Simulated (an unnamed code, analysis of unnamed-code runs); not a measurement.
# V_Cl (F centre) in LiCl (Fm-3m), charge −1, part 2 of 2

Aim: the structure, spin and electronic states of V_Cl (F centre) in LiCl (Fm-3m) with charge −1. The model is a cell of 64 host atoms with 1 Cl taken out.

unnamed code; plane-wave PAW DFT, LDA; relaxation and single points of a defect supercell at fixed charge in a uniform background.

So far: The starting structure; Relaxation, LDA.

**3. Single point**

Level of this step: plane-wave PAW DFT, LDA; single point of a charged defect supercell on the structure relaxed with LDA (unnamed code).

This run also reports how far each state near the gap is spread.

qm1.point/input.yaml

```yaml
crystal:
  checkpoint: "../qm1.relax_smeared.run"
  host: checkpoint
total_charge: -1
basis:
  ecutwfc: 420
  xc_grid: 2
hamiltonian:
  xc: lda
kpoints:
  mp_grid: { grid: [1, 1, 1] }
scf:
  occupations: { method: fermi_dirac, width: 0.01 }
  max_iter: 60
output:
  forces: true
  eigenvalues: true
  charged_corrections:
    epsilon: 3.15
    static_epsilon: 9.36
    defect_position: [0.25, 0.5, 0.5]
  eigenstates: { localisation: true }
  populations: true
  band_densities: [{ bands: [v1, v1] }, { bands: [c1, c1] }]
  write_density: true
  write_potential: true
  volumetric_format: npy
checkpoint:
  write: "../qm1.point.run"
  compress: false
  write_wavefunctions: false
  write_every: 100000
```

Run with:

```bash
> dft run input.yaml --threads 4 --pin off --max-ram 7536MiB --backend cpu --events-out ev --progress --plain --runs-dir out
```

Numbers of over 12 decimals in the logs are rounded to 6 here.

The program printed:

```text
[...]
crystal.checkpoint: the structure is that of <dir>, a `relax` run, at its step 5: its result, under lda at a charge of -1 e; 63 atoms read, 0 with a starting moment; no density is read with it (checkpoint.read); crystal.structure_sha256 for this input is
[...]
Crystal: 63 atoms, lattice volume = 978.845 Å³
Basis set: ecut = 420 eV, 19213 PW (Γ), exchange–correlation on 144×144×144 points (8 copies of the dense FFT grid, shifted against one another)
Bands: 220, of which v1, the nominal top of the filled ones, is band 157 counted from 1 (156 counted from 0)
Symmetry: 1 space group operations
[...]
k-points: 1
[...]
SCF iter   1: F=—  HF=-38928.160542 eV  |F-HF|=—  |Δ(HF+E_count)|=         —  Δρ=9.92e-3  dr2=2.34e0  ethr=1.77e-3  ⟨swp⟩=11.0  Hψ=1304  notcnv=0  defer=28
[...]
SCF iter   8: F=-38927.149280 eV  HF=-38927.149280 eV  |F-HF|=2.37e-9  |Δ(HF+E_count)|=   4.76e-8  Δρ=7.71e-7  dr2=7.09e-9  ethr=3.18e-11  ⟨swp⟩=24.0  Hψ=2113  notcnv=0
SCF 1 converged in 8 iterations: F = -38927.149280 eV  dr2 = 7.09e-9
[...]
SCF converged after 8 iterations
Free energy (F): -38927.149280 eV
[...]
Internal energy: -38927.149280 eV  (E = F + TS)
E sigma→0 (E₀):  -38927.149280 eV
Fermi energy:    7.584994 eV
[...]
--- Forces (eV/Å), atoms counted from 1 ---
  atom   1  Li    -0.00004782    -0.00010902    -0.00011144
  atom   2  Li    -0.00076728    -0.00081623    -0.00078533
  [... 9 atoms left out ...]
  atom  12  Li     0.00016956     0.00196311    -0.00005466
  [... 1 atom left out ...]
  atom  14  Cl     0.00048304     0.00079093    -0.00006307
  [... 1 atom left out ...]
  atom  16  Cl    -0.00013089     0.00095345    -0.00067918
  [... 2 atoms left out ...]
  atom  19  Li    -0.00016119    -0.00018758     0.00339925
  [... 5 atoms left out ...]
  atom  25  Li     0.00323638    -0.00030901     0.00010760
  [... 1 atom left out ...]
  atom  27  Li     0.00008630    -0.00022853    -0.00308181
  atom  28  Li    -0.00023803    -0.00400413     0.00012400
  atom  29  Cl     0.00073973    -0.00009762    -0.00107978
  [... 26 atoms left out ...]
  atom  56  Li    -0.00264787    -0.00026109    -0.00041926
  [... 3 atoms left out ...]
  atom  60  Cl    -0.00072023     0.00009113    -0.00089593
  [... 3 atoms left out ...]
  max |Σ_I F_I| component: 3.39e-6 eV/Å
--- Charged-cell corrections in eV (Makov–Payne, q = -1.000 e, ε = 3.150 of the electrons, 9.360 with the ions) ---
[...]
E_corr1          = +0.653148  (monopole, q²α_M/2εL)
  F Makov-Payne    = n/a  (the rows are of the electrons' constant alone; dft place-levels tells what screens the charge)
[...]
--- Band table (eV) ---
[...]
--- Löwdin populations: 63 sites ---
  site symbol       q [e]
     0     Li      2.3509
     1     Li      2.3436
  [... 9 atoms left out ...]
    11     Li      2.4449
  [... 1 atom left out ...]
    13     Cl      7.5999
  [... 1 atom left out ...]
    15     Cl      7.5999
  [... 2 atoms left out ...]
    18     Li      2.4445
  [... 5 atoms left out ...]
    24     Li      2.4446
  [... 1 atom left out ...]
    26     Li      2.4445
    27     Li      2.4444
    28     Cl      7.5999
  [... 26 atoms left out ...]
    55     Li      2.4447
  [... 3 atoms left out ...]
    59     Cl      7.5999
  [... 3 atoms left out ...]
  spilling = 0.008915 (of n_electrons = 314.000000)
--- Band densities, each state counted as filled ---
  window                                       electrons  max residual (eV)  cut levels
  bands: [v1, v1]                               2.000000             3.2e-9           0
  bands: [c1, c1]                               2.000000             3.1e-4           1
```

The job ended after 9.2 s (4 threads of Arm Neoverse V1, shared host; peak memory 0.91 GiB; 34 s of CPU time).

Reading the cycles: dr2 is the Hartree energy of the density residual (eV), the measure of convergence; HF is the Harris–Foulkes estimate of the energy, which meets the free energy F at convergence.

States next to the filling edge at the first k-point, on the run's own zero (eigenstates.tsv). The participation number counts the atoms that a state is spread over, of 63; bands count from 0.

| spin | band | energy (eV) | occupation | participation | largest share on | share |
| --- | --- | --- | --- | --- | --- | --- |
| both | 151 | 1.902 | 2.00 | 14.9 | Cl62 | 0.08 |
| both | 152 | 1.902 | 2.00 | 19.0 | Cl14 | 0.08 |
| both | 153 | 2.206 | 2.00 | 17.5 | Cl23 | 0.19 |
| both | 154 | 2.206 | 2.00 | 19.6 | Cl15 | 0.13 |
| both | 155 | 2.206 | 2.00 | 19.6 | Cl62 | 0.13 |
| both | 156 | 6.487 | 2.00 | 9.8 | Li12 | 0.13 |
| both | 157 | 8.694 | 0.00 | 58.2 | Li34 | 0.02 |
| both | 158 | 8.694 | 0.00 | 53.8 | Cl22 | 0.03 |
| both | 159 | 8.694 | 0.00 | 58.9 | Li34 | 0.02 |
| both | 160 | 8.715 | 0.00 | 54.2 | Cl38 | 0.04 |
| both | 161 | 9.164 | 0.00 | 44.1 | Cl7 | 0.04 |

Under LDA at the zone centre alone, the highest filled state is spread over 10 of 63 atoms, and the lowest empty one, 2.21 eV above it, is spread over 58 of 63 atoms.

Valence electrons by atom (Löwdin), nearest atoms first, with the excess over far atoms of the same element, which can also hold differences between inequivalent host sites (the log counts sites from 0):

| atom | distance from the centre (Å) | electrons | excess |
| --- | --- | --- | --- |
| Li12 | 2.17 | 2.445 | 0.097 |
| Li27 | 2.18 | 2.445 | 0.097 |
| Li25 | 2.18 | 2.445 | 0.097 |
| Li56 | 2.18 | 2.445 | 0.097 |
| Li19 | 2.19 | 2.444 | 0.097 |
| Li28 | 2.19 | 2.444 | 0.097 |
| Cl16 | 3.51 | 7.600 | 0.005 |
| Cl29 | 3.52 | 7.600 | 0.005 |

Smooth density of the highest filled band in the ac plane at fractional y = 0.500, through the centre, with atoms of Li and Cl within 0.45 Å of it.

Values in Å⁻³, 13 rows by 16 columns, each cell a mean:
```
0.000 0.000 0.000 0.000 0.000 0.000 0.000 0.000 0.001 0.001 0.000 0.001 0.001 0.000 0.001 0.001
0.001 0.000 0.000 0.001 0.001 0.000 0.000 0.000 0.002 0.003 0.002 0.001 0.000 0.001 0.003 0.003
0.002 0.003 0.001 0.003 0.005 0.001 0.002 0.003 0.007 0.006 0.002 0.001 0.001 0.002 0.004 0.009
0.006 0.002 0.003 0.009 0.014 0.003 0.001 0.005 0.005 0.001 0.000 0.000 0.001 0.000 0.001 0.003
0.001 0.008 0.026 0.043 0.045 0.032 0.014 0.002 0.002 0.001 0.000 0.000 0.000 0.000 0.000 0.002
0.003 0.024 0.056 0.075 0.078 0.064 0.036 0.006 0.002 0.001 0.000 0.000 0.000 0.000 0.001 0.002
0.017 0.030 0.069 0.084 0.086 0.075 0.046 0.014 0.012 0.002 0.000 0.000 0.000 0.000 0.001 0.005
0.002 0.021 0.050 0.070 0.073 0.058 0.031 0.005 0.001 0.001 0.000 0.000 0.000 0.000 0.001 0.001
0.003 0.005 0.019 0.030 0.032 0.023 0.009 0.002 0.004 0.001 0.000 0.000 0.000 0.000 0.000 0.003
0.005 0.003 0.001 0.007 0.014 0.001 0.001 0.006 0.005 0.002 0.001 0.000 0.001 0.000 0.001 0.004
0.001 0.002 0.001 0.002 0.003 0.001 0.001 0.001 0.006 0.006 0.002 0.001 0.001 0.002 0.004 0.008
0.000 0.000 0.000 0.000 0.000 0.000 0.000 0.000 0.002 0.003 0.001 0.000 0.000 0.001 0.002 0.002
0.001 0.000 0.000 0.000 0.000 0.000 0.000 0.000 0.001 0.001 0.000 0.001 0.001 0.000 0.001 0.001
```
Columns run along a (9.9 Å), rows up along c (9.9 Å). Atoms in or near the plane, at fractional coordinates: Li at (0.01, 0.00), Li at (0.25, 0.28), Cl at (0.00, 0.25), Cl at (0.25, 0.00), Li at (0.03, 0.50), Li at (0.25, 0.72), Cl at (0.00, 0.75), Li at (0.50, 0.00), Li at (0.75, 0.25), Cl at (0.50, 0.25), Cl at (0.75, 0.00), Li at (0.47, 0.50), Li at (0.75, 0.74), Cl at (0.50, 0.75) and more.

Smooth density of the lowest empty band in the ac plane at fractional y = 0.500, through the centre, with atoms of Li and Cl within 0.45 Å of it.

Values in units of 1e-3 Å⁻³, 13 rows by 16 columns, each cell a mean:
```
1.2 0.7 0.7 0.7 0.6 0.7 0.6 1.0 1.1 0.7 0.8 0.8 0.7 0.8 0.7 0.9
0.5 0.7 1.0 0.5 0.2 0.9 0.8 0.5 0.5 0.7 1.2 0.6 0.3 1.1 0.9 0.5
3.4 0.7 0.7 0.5 0.2 0.8 0.3 2.7 3.5 0.8 0.9 0.8 0.4 1.1 0.4 2.9
3.4 0.9 0.8 1.0 0.7 1.1 0.3 3.0 3.8 1.1 0.9 1.1 0.7 1.2 0.4 3.5
0.5 0.5 0.9 0.5 0.2 0.9 0.7 0.4 0.5 0.4 1.0 0.6 0.3 1.0 0.6 0.4
1.2 0.9 0.5 0.1 0.0 0.3 0.8 1.2 0.9 0.7 0.8 0.7 0.4 0.9 0.7 0.7
0.7 0.2 0.1 0.0 0.0 0.1 0.2 0.7 0.2 0.1 0.2 0.6 0.9 0.2 0.1 0.2
1.1 1.0 0.6 0.2 0.1 0.5 0.9 1.1 0.8 0.7 1.0 0.6 0.3 1.0 0.8 0.7
1.1 0.4 0.9 0.6 0.3 1.0 0.5 0.7 1.2 0.4 0.9 0.6 0.3 1.0 0.5 0.9
3.7 1.1 0.8 0.9 0.6 1.1 0.4 3.5 4.0 1.4 0.8 1.2 0.8 1.2 0.4 4.0
2.5 0.4 0.7 0.4 0.2 0.8 0.3 1.8 2.5 0.5 0.9 0.7 0.3 1.1 0.4 1.9
0.8 0.9 1.0 0.5 0.3 1.0 1.0 0.8 0.8 0.9 1.2 0.7 0.3 1.2 1.0 0.8
0.9 0.4 0.4 0.6 0.7 0.4 0.4 0.7 0.8 0.4 0.5 0.8 0.9 0.5 0.4 0.6
```
Columns run along a (9.9 Å), rows up along c (9.9 Å). Atoms in or near the plane, at fractional coordinates: Li at (0.01, 0.00), Li at (0.25, 0.28), Cl at (0.00, 0.25), Cl at (0.25, 0.00), Li at (0.03, 0.50), Li at (0.25, 0.72), Cl at (0.00, 0.75), Li at (0.50, 0.00), Li at (0.75, 0.25), Cl at (0.50, 0.25), Cl at (0.75, 0.00), Li at (0.47, 0.50), Li at (0.75, 0.74), Cl at (0.50, 0.75) and more.

Valence density in the ac plane at fractional y = 0.500, through the centre, with atoms of Li and Cl within 0.45 Å of it. It is the smooth field of the valence electrons, not physical close to the nuclei.

Values in e/Å³, 13 rows by 16 columns, each cell a mean:
```
1.8 0.1 0.4 1.3 1.3 0.7 0.1 1.0 1.5 0.1 0.4 1.3 1.3 0.7 0.1 0.7
0.3 0.1 0.1 0.2 0.3 0.1 0.1 0.3 0.3 0.1 0.1 0.2 0.3 0.1 0.1 0.3
1.3 0.7 0.1 0.2 0.3 0.1 0.4 1.3 1.3 0.7 0.1 0.7 1.3 0.1 0.4 1.3
1.2 0.8 0.1 2.2 4.1 0.2 0.5 1.4 1.2 0.9 0.1 1.8 3.3 0.2 0.5 1.4
0.5 0.2 0.1 0.2 0.4 0.1 0.1 0.4 0.5 0.2 0.1 0.2 0.2 0.1 0.1 0.4
0.7 0.2 0.1 0.1 0.1 0.1 0.1 0.7 0.2 0.1 0.3 1.1 1.2 0.5 0.1 0.1
4.9 1.2 0.1 0.1 0.1 0.1 0.3 4.9 1.2 0.1 0.5 1.4 1.1 1.0 0.1 0.3
0.2 0.1 0.1 0.1 0.1 0.1 0.1 0.2 0.1 0.1 0.2 0.7 0.9 0.3 0.1 0.1
0.9 0.3 0.1 0.6 1.1 0.1 0.2 0.7 0.9 0.3 0.1 0.2 0.3 0.1 0.2 0.7
1.1 0.9 0.1 1.9 3.5 0.2 0.5 1.4 1.1 1.0 0.2 2.2 4.0 0.2 0.6 1.4
1.2 0.5 0.1 0.1 0.1 0.1 0.3 1.1 1.2 0.5 0.1 0.3 0.5 0.1 0.3 1.1
0.2 0.1 0.1 0.4 0.5 0.2 0.1 0.2 0.2 0.1 0.1 0.4 0.5 0.2 0.1 0.2
3.4 0.2 0.5 1.4 1.2 0.9 0.1 1.9 2.8 0.1 0.5 1.4 1.2 0.9 0.1 1.2
```
Columns run along a (9.9 Å), rows up along c (9.9 Å). Atoms in or near the plane, at fractional coordinates: Li at (0.01, 0.00), Li at (0.25, 0.28), Cl at (0.00, 0.25), Cl at (0.25, 0.00), Li at (0.03, 0.50), Li at (0.25, 0.72), Cl at (0.00, 0.75), Li at (0.50, 0.00), Li at (0.75, 0.25), Cl at (0.50, 0.25), Cl at (0.75, 0.00), Li at (0.47, 0.50), Li at (0.75, 0.74), Cl at (0.50, 0.75) and more.

From the caveats of place-levels on the LDA run of this state at the zone centre alone, each cut to its opening words:

- charge −1: its only k-point is the zone centre, where a defect's energies can be off by tenths of an eV or more

**4. Summary of results**

```yaml
charge: −1
total_moment: none, the run has no spin polarisation
energy_gained_in_the_first_finished_relaxation_of_this_state_as_set_up: 0.69 eV, from the randomly displaced start
largest_displacement_from_the_ideal_sites: 0.30 Å
atoms_nearest_to_the_centre: Li 2.17, Li 2.18, Li 2.18, Li 2.18, Li 2.19, Li 2.19 Å
correction_by_place_levels_image_charge_and_alignment_lda: 0.40 eV
highest_filled_state_at_the_first_k_point: spread over 10 of 63 atoms
lowest_empty_state_at_the_first_k_point: 2.21 eV above it, spread over 58 of 63 atoms
```

At charge −1 the cell relaxes by 0.69 eV from its start (a figure that depends in part on that start) in its first finished relaxation; after the last one (LDA) atoms stand up to 0.30 Å from the ideal sites; at the first k-point the highest filled state is spread over 10 of 63 atoms and the lowest empty one lies 2.21 eV above it. place-levels (LDA) holds charge −1 at 0 μB, and puts (0/−1) at 4.76 eV above the valence top, with a gap of 6.47 eV. The energy fell by 0.693 eV from the randomly displaced start; against the sites as typed, Li12 ends farthest off, by 0.30 Å, once the mean shift is taken out. Against a neutral run at the same places, place-levels reads the difference in charge as narrow (1.07 Å where it is widest against the cell, wide from 1.72 Å); the carrier so read can be that of either run. Keep in mind: sampling at the zone centre alone can move energies of charged and open-shell states by tenths of an eV or more in cells of this size; LDA makes the gap too small and tends to spread out bound carriers.

[Logs are printed without paths, hosts, clocks, repeated set-up lines and the standing remarks that a program may print on its own settings, such as how far it seeks lower states.]

[Hosts, paths, dates, database ids (printed as entryN), source tags and the programs' standing remarks are cut or masked in the printed files.]

[A defect's name tells the site on which it was built; relaxed atoms can leave that site.]

[For some hosts the program warned that the k-mesh of the response run may be too coarse for force constants and the static dielectric constant; such warnings are not shown here.]
